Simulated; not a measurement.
# Sb_Ga (0) in a 54-atom cell of GaN (F-43m), part 2 of 2

One charge state (0) of a substitutional impurity in GaN (F-43m), run in a cell of 54 host atoms with 1 Ga taken out and 1 Sb put in.

Plane-wave PAW DFT, r2SCAN; relaxation and single points of a defect supercell.

So far: The starting structure; Geometry, r2SCAN.

### 3. Single point

Level of this step: plane-wave PAW DFT, r2SCAN; single point of a neutral defect supercell on the structure relaxed with r2SCAN; PAW set soft_1.

This run also reports how far each state near the gap is spread.

Input file q0.point/input.yaml:

```yaml
crystal:
  checkpoint: "../q0.relax.run"
  host: checkpoint
basis:
  ecutwfc: 500
  xc_grid: 2
hamiltonian:
  xc: r2scan
  pseudopotentials: { kind: paw, paw: { folder: soft_1 } }
kpoints:
  mp_grid: { grid: [2, 2, 2], shift: [0.5, 0.5, 0.5] }
scf:
  occupations: { method: fixed }
  max_iter: 100
output:
  forces: true
  eigenvalues: true
  charged_corrections:
    epsilon: 6.0
    static_epsilon: 10.56
    defect_position: [0.333333, 0.666667, 0.666667]
  eigenstates: { localisation: true }
  populations: true
  band_densities: [{ bands: [v1, v1] }, { bands: [c1, c1] }]
  write_density: true
  write_potential: true
  volumetric_format: npy
  elf: true
checkpoint:
  read: "../q0.relax.run"
  write: "../q0.point.run"
  compress: false
  write_wavefunctions: false
  write_every: 100000
```

The run is started by

```sh
> dft run input.yaml --threads 4 --pin off --max-ram 15073MiB --backend cpu --events-out ev --progress --plain --runs-dir out
```

Numbers of over 12 decimals in the logs are rounded to 6 here.

Log:

```text
[...]
Warning: the atoms were moved onto the symmetric positions of the space group found under crystal.symmetry.tolerance 1.0e-5 (fractional; [...]
Warning: checkpoint.read: the run can stay near the saved state's solution: 41 site(s) moved relative to the saved geometry (max |Δs| = 5.145e-6 fractional); [...]
crystal.checkpoint: the structure is that of <dir>, a `relax` run, at its step 9: its result, under r2scan at a charge of 0 e; 54 atoms read, 0 with a starting moment; crystal.structure_sha256 for this input is
[...]
Crystal: 54 atoms, lattice volume = 614.353 Å³
Basis set: ecut = 500 eV, 15593 PW (Γ), exchange–correlation on 144×144×144 points (8 copies of the dense FFT grid, shifted against one another)
Bands: 298, of which v1, the nominal top of the filled ones, is band 244 counted from 1 (243 counted from 0)
Symmetry: 2 space group operations
[...]
k-points: 3 of 8 (time reversal used)
[...]
SCF iter   1: F=—  HF=-115465.763100 eV  |F-HF|=—  |Δ(HF+E_count)|=         —  Δρ=8.68e-7  dr2=4.60e-9  dr2_τ=2.10e-7  ethr=1.81e-8  ⟨swp⟩=4.0  Hψ=5791  notcnv=0  defer=156
eigensolver tolerance schedule: the retry pair's looser diagonalisation over-reported the residual by 19233.57 of it (diagonalisation noise at 0.13 of the residual, at the tolerance the schedule requests for it); [...]
[...]
SCF iter   2: F=-115465.763100 eV  HF=-115465.763100 eV  |F-HF|=3.49e-10  |Δ(HF+E_count)|=   4.08e-8  Δρ=5.88e-7  dr2=2.27e-9  dr2_τ=1.47e-10  ethr=1.00e-12  ⟨swp⟩=13.7  Hψ=7850  notcnv=0
SCF 1 converged in 2 iterations: F = -115465.763100 eV  dr2 = 2.27e-9
[...]
SCF converged after 2 iterations
Free energy (F): -115465.763100 eV
[...]
Internal energy: -115465.763100 eV  (E = F + TS)
E sigma→0 (E₀):  -115465.763100 eV
Fermi energy:    11.997130 eV
[...]
--- Forces (eV/Å), atoms counted from 1 ---
  atom   1  Ga     0.00016303    -0.00067393    -0.00046751
  atom   2  N     -0.00041855    -0.00048613    -0.00056012
  [... 14 atoms left out ...]
  atom  17  Ga    -0.00077654     0.00425272     0.00404963
  atom  18  N     -0.01123255     0.00037640     0.00154607
  [... 4 atoms left out ...]
  atom  23  Ga    -0.00175769     0.00072626    -0.00175769
  [... 6 atoms left out ...]
  atom  30  N     -0.00000824    -0.00960290    -0.00000824
  atom  31  Ga    -0.00205983    -0.00204822     0.00070131
  [... 1 atom left out ...]
  atom  33  Ga     0.00404963     0.00425272    -0.00077654
  atom  34  N      0.00154607     0.00037640    -0.01123255
  atom  35  Sb    -0.00021077    -0.00023284    -0.00021077
  atom  36  N      0.00240902     0.00216655     0.00240902
  [... 16 atoms left out ...]
  atom  53  Ga     0.00070131    -0.00204822    -0.00205983
  [... 1 atom left out ...]
  max |Σ_I F_I| component: 2.08e-3 eV/Å
--- Band table (eV) ---
[...]
[... further k-points left out ...]
--- Löwdin populations: 54 sites ---
  site symbol       q [e]
     0     Ga     12.1614
     1      N      5.8067
  [... 14 atoms left out ...]
    16     Ga     12.2101
    17      N      5.8657
  [... 4 atoms left out ...]
    22     Ga     12.1777
  [... 6 atoms left out ...]
    29      N      5.8656
    30     Ga     12.1777
  [... 1 atom left out ...]
    32     Ga     12.2101
    33      N      5.8657
    34     Sb     13.5388
    35      N      5.8195
  [... 16 atoms left out ...]
    52     Ga     12.1777
  [... 1 atom left out ...]
  spilling = 0.001834 (of n_electrons = 488.000000)
--- Band densities, each state counted as filled ---
  window                                       electrons  max residual (eV)  cut levels
  bands: [v1, v1]                               2.000000             3.4e-9           0
  bands: [c1, c1]                               2.000000             2.2e-4           0
```

Wall time 55 s (4 threads of Arm Neoverse V2, shared host); peak memory 3.5 GiB.

From eigenstates.tsv, first k-point; energies on the run's zero. The participation number counts the atoms that a state is spread over, of 54; bands count from 0.

```tsv
spin	band	energy (eV)	occupation	participation	largest share on	share
both	238	8.948	2.00	28.9	N20	0.06
both	239	9.154	2.00	36.6	N20	0.04
both	240	9.155	2.00	36.6	N50	0.04
both	241	9.619	2.00	35.4	N44	0.04
both	242	9.619	2.00	35.4	N50	0.04
both	243	11.543	2.00	9.0	Sb35	0.22
both	244	12.735	0.00	45.5	Sb35	0.07
both	245	13.715	0.00	18.7	Sb35	0.16
both	246	14.159	0.00	28.8	Sb35	0.12
both	247	14.160	0.00	28.8	Sb35	0.12
both	248	14.424	0.00	51.1	Ga9	0.03
```

Under r2SCAN at the first k-point of a 2×2×2 shifted mesh, the highest filled state is spread over 9 of 54 atoms, and the lowest empty one, 1.19 eV above it, is spread over 45 of 54 atoms.

Löwdin populations of the atoms near the centre, and their excess over far atoms of the same element, which can also hold differences between inequivalent host sites (the log counts sites from 0):

```tsv
atom	distance from the centre (Å)	electrons	excess
Sb35	0.34	13.539	-
N36	1.81	5.820	0.012
N18	2.20	5.866	0.058
N34	2.20	5.866	0.058
N30	2.20	5.866	0.058
Ga23	3.15	12.178	0.014
Ga31	3.15	12.178	0.014
Ga53	3.15	12.178	0.014
```

Smooth density of the highest filled band in the ac plane at fractional y = 0.667, through the centre, with atoms of Ga and Sb within 0.45 Å of it.

Values in Å⁻³, 13 rows by 16 columns, each cell a mean:
```
 0.00  0.00  0.00  0.00  0.00  0.00  0.00  0.00  0.00  0.00  0.00  0.00  0.00  0.00  0.00  0.00
 0.00  0.00  0.00  0.00  0.00  0.00  0.00  0.00  0.00  0.00  0.00  0.00  0.00  0.00  0.00  0.00
 0.00  0.03  0.02  0.00  0.00  0.00  0.00  0.00  0.00  0.00  0.00  0.00  0.00  0.00  0.00  0.00
 0.00  0.01  0.01  0.02  0.02  0.01  0.00  0.00  0.00  0.00  0.00  0.00  0.00  0.00  0.00  0.00
 0.01  0.00  0.03  0.10  0.03 -0.02  0.01  0.00  0.00  0.00  0.00  0.00  0.00  0.00  0.00  0.00
 0.00  0.00  0.02  0.08  0.14  0.06  0.02  0.00  0.00  0.00  0.00  0.00  0.00  0.00  0.00  0.00
 0.00  0.00  0.00  0.01  0.04  0.03  0.01  0.02  0.00  0.00  0.00  0.00  0.00  0.00  0.00  0.00
 0.00  0.00  0.00  0.00  0.00  0.00  0.01  0.03  0.01  0.00  0.00  0.00  0.00  0.00  0.00  0.00
 0.00  0.00  0.00  0.00  0.00  0.01  0.00  0.00  0.00  0.00  0.01  0.00  0.00  0.00  0.00  0.00
 0.00  0.00  0.00  0.00  0.00  0.00  0.00  0.00  0.00  0.00  0.00  0.00  0.00  0.00  0.00  0.00
 0.00  0.00  0.00  0.00  0.00  0.00  0.00  0.00  0.00  0.00  0.00  0.00  0.00  0.00  0.00  0.00
 0.00  0.00  0.00  0.00  0.00  0.00  0.00  0.00  0.00  0.00  0.00  0.00  0.00  0.00  0.00  0.00
 0.00  0.00  0.00  0.00  0.00  0.00  0.00  0.00  0.00  0.00  0.00  0.00  0.00  0.00  0.00  0.00
```
Columns run along a (9.5 Å), rows up along c (9.5 Å). Atoms in or near the plane, at fractional coordinates: Ga at (0.99, 0.01), Ga at (0.00, 0.34), Ga at (0.00, 0.67), Ga at (0.33, 0.00), Ga at (0.34, 0.33), Sb at (0.32, 0.65), Ga at (0.67, 0.00), Ga at (0.68, 0.33), Ga at (0.67, 0.67).

Smooth density of the lowest empty band in the ac plane at fractional y = 0.667, through the centre, with atoms of Ga and Sb within 0.45 Å of it.

Ten steps, logarithmic in the rise over the least value, from '_' (-0.91 × 1e-2 Å⁻³) to '@' (3.92 × 1e-2 Å⁻³), each cell a mean:
```
****##############::**############**++****************
******################%%%%%%########****########******
******##################%%%%%%######********##########
##******####%%%%##**####**##%%%%####**********########
##********##%%@@%%**%%@@%%**##%%%%##****####**########
##****##**##%%@@@@##%%@@@@##**##%%####**######**######
******########%%@@@@####@@%%**########****##****######
####**##%%%%####%%@@@@%%##****####__..##********######
########%%%%%%%%%%%%@@@@%%##########++************####
******##%%@@@@%%%%####@@@@%%##########************####
********##%%@@@@%%######%%%%%%######******************
**********##%%%%%%%%##****##########******************
************####%%######******######****####**********
******##********####************####******####********
****************####**********************************
****************####****####**************************
**************##################**********##########**
##************##################**********############
********************############************##########
****************************####**************########
****######**********######****####******##******######
******####************######****##********##********##
**************######****##****************************
**************##==::**##**********++++****************
```
Columns run along a (9.5 Å), rows up along c (9.5 Å). Atoms in or near the plane, at fractional coordinates: Ga at (0.99, 0.01), Ga at (0.00, 0.34), Ga at (0.00, 0.67), Ga at (0.33, 0.00), Ga at (0.34, 0.33), Sb at (0.32, 0.65), Ga at (0.67, 0.00), Ga at (0.68, 0.33), Ga at (0.67, 0.67).

ELF in the ac plane at fractional y = 0.667, through the centre, with atoms of Ga and Sb within 0.45 Å of it. It is the smooth field of the valence electrons, not physical close to the nuclei.

Ten even steps from '_' (0.01) to '@' (0.80), each cell a mean:
```
____..::::::::::______..::----::::______..::----::::__
::..::::..__....::....::::........::....::::..____..::
======--::____..--------::..____..::--====--::____..--
##%%%%##==::....==##@@@@##==..__..--##%%@@%%++::....==
**%%@@%%**--::::--##@@@@@@%%==::..--##@@@@@@%%++::..--
--**%%##**==------++%%@@@@@@**::::::--##@@@@@@**::::::
__::==++==----::::--++%%@@@@##::..__..--##@@@@##--..__
____::::::--::____..::++##%%**--..______::++##**--..__
____..::::++==..____..----==--::::______..::----::::__
....::::::++##++::__..--::........::....::::..__....::
--====--::::**##++--------::____..::--====--::____..::
**%%@@%%++::::--==----==++==::__..--**%%@@%%**--....--
++%%@@@@%%++::..::::==**####++::..::**@@@@@@@@**::..::
::**@@@@@@##--::::::==##%%@@##--::::--**@@@@@@##--::::
__::**%%@@##--..__..::++%%@@##--..__..::**@@@@##--..__
____::==**++--..______::++####--..______::==##**--..__
____..::::::::::______..::--==::::______..::----::::..
....::::..__....::....::::........::......::..____..::
======--::____..::--------..____..::--------::____..::
**%%@@%%**::....--##%%@@%%++::__..--##%%%%%%++::....--
**@@@@@@@@++::..::**@@@@@@%%++::..::**@@@@@@%%++::::::
::**@@@@@@##--::::--##@@@@@@##--::::--##@@@@@@**::::..
__::**@@@@##--..__..--##@@@@##--..__..--**@@@@##--____
____::==**++::..______--**##**--..__..__::++##**--..__
```
Columns run along a (9.5 Å), rows up along c (9.5 Å). Atoms in or near the plane, at fractional coordinates: Ga at (0.99, 0.01), Ga at (0.00, 0.34), Ga at (0.00, 0.67), Ga at (0.33, 0.00), Ga at (0.34, 0.33), Sb at (0.32, 0.65), Ga at (0.67, 0.00), Ga at (0.68, 0.33), Ga at (0.67, 0.67).

From the caveats of place-levels on the r2SCAN run of this state at a 2×2×2 shifted mesh, each cut to its opening words:

- charge 0: its alignment with the host at atomic sites is doubtful: the mean over the far sites moves by +0.0860 eV from their farther parts to their nearer, more than [...]

### 4. What came out

| Item | Value |
| --- | --- |
| charge | 0 |
| total moment | none, the run has no spin polarisation |
| energy gained in the first finished relaxation of this state as set up | 2.37 eV, from the randomly displaced start |
| largest displacement from the ideal sites | 0.34 Å |
| neighbours of Sb35 | N 2.13, N 2.13, N 2.13, N 2.15, Ga 2.92, Ga 2.92, Ga 2.92 Å |
| move of Sb35 off its site | 0.34 Å |
| highest filled state at the first k-point | spread over 9 of 54 atoms |
| lowest empty state at the first k-point | 1.19 eV above it, spread over 45 of 54 atoms |

At charge 0 the cell relaxes by 2.37 eV from its start (a figure that depends in part on that start) in its first finished relaxation; after the last one (r2SCAN) atoms stand up to 0.34 Å from the ideal sites; at the first k-point the highest filled state is spread over 9 of 54 atoms and the lowest empty one lies 1.19 eV above it. place-levels (r2SCAN) holds charge 0 at 0 μB (lowest) and 2 μB (0.73 eV over the lowest), and puts (+1/0) at 2.38 eV and (0/−1) at 2.52 eV (with band filling) above the valence top, with a gap of 2.17 eV. The energy fell by 2.366 eV from the randomly displaced start; against the sites as typed, Sb35 ends farthest off, by 0.34 Å, once the mean shift is taken out. Limits: r2SCAN makes the gap too small and tends to spread out bound carriers; spin–orbit coupling, which can matter with heavy atoms, is left out.

[Logs are printed without paths, hosts, clocks, repeated set-up lines and the standing remarks that a program may print on its own settings, such as how far it seeks lower states.]

[Hosts, paths, dates, database ids (printed as entryN), source tags and the programs' standing remarks are cut or masked in the printed files.]

[A defect's name tells the site on which it was built; relaxed atoms can leave that site.]

[For some hosts the program warned that the k-mesh of the response run may be too coarse for force constants and the static dielectric constant; such warnings are not shown here.]
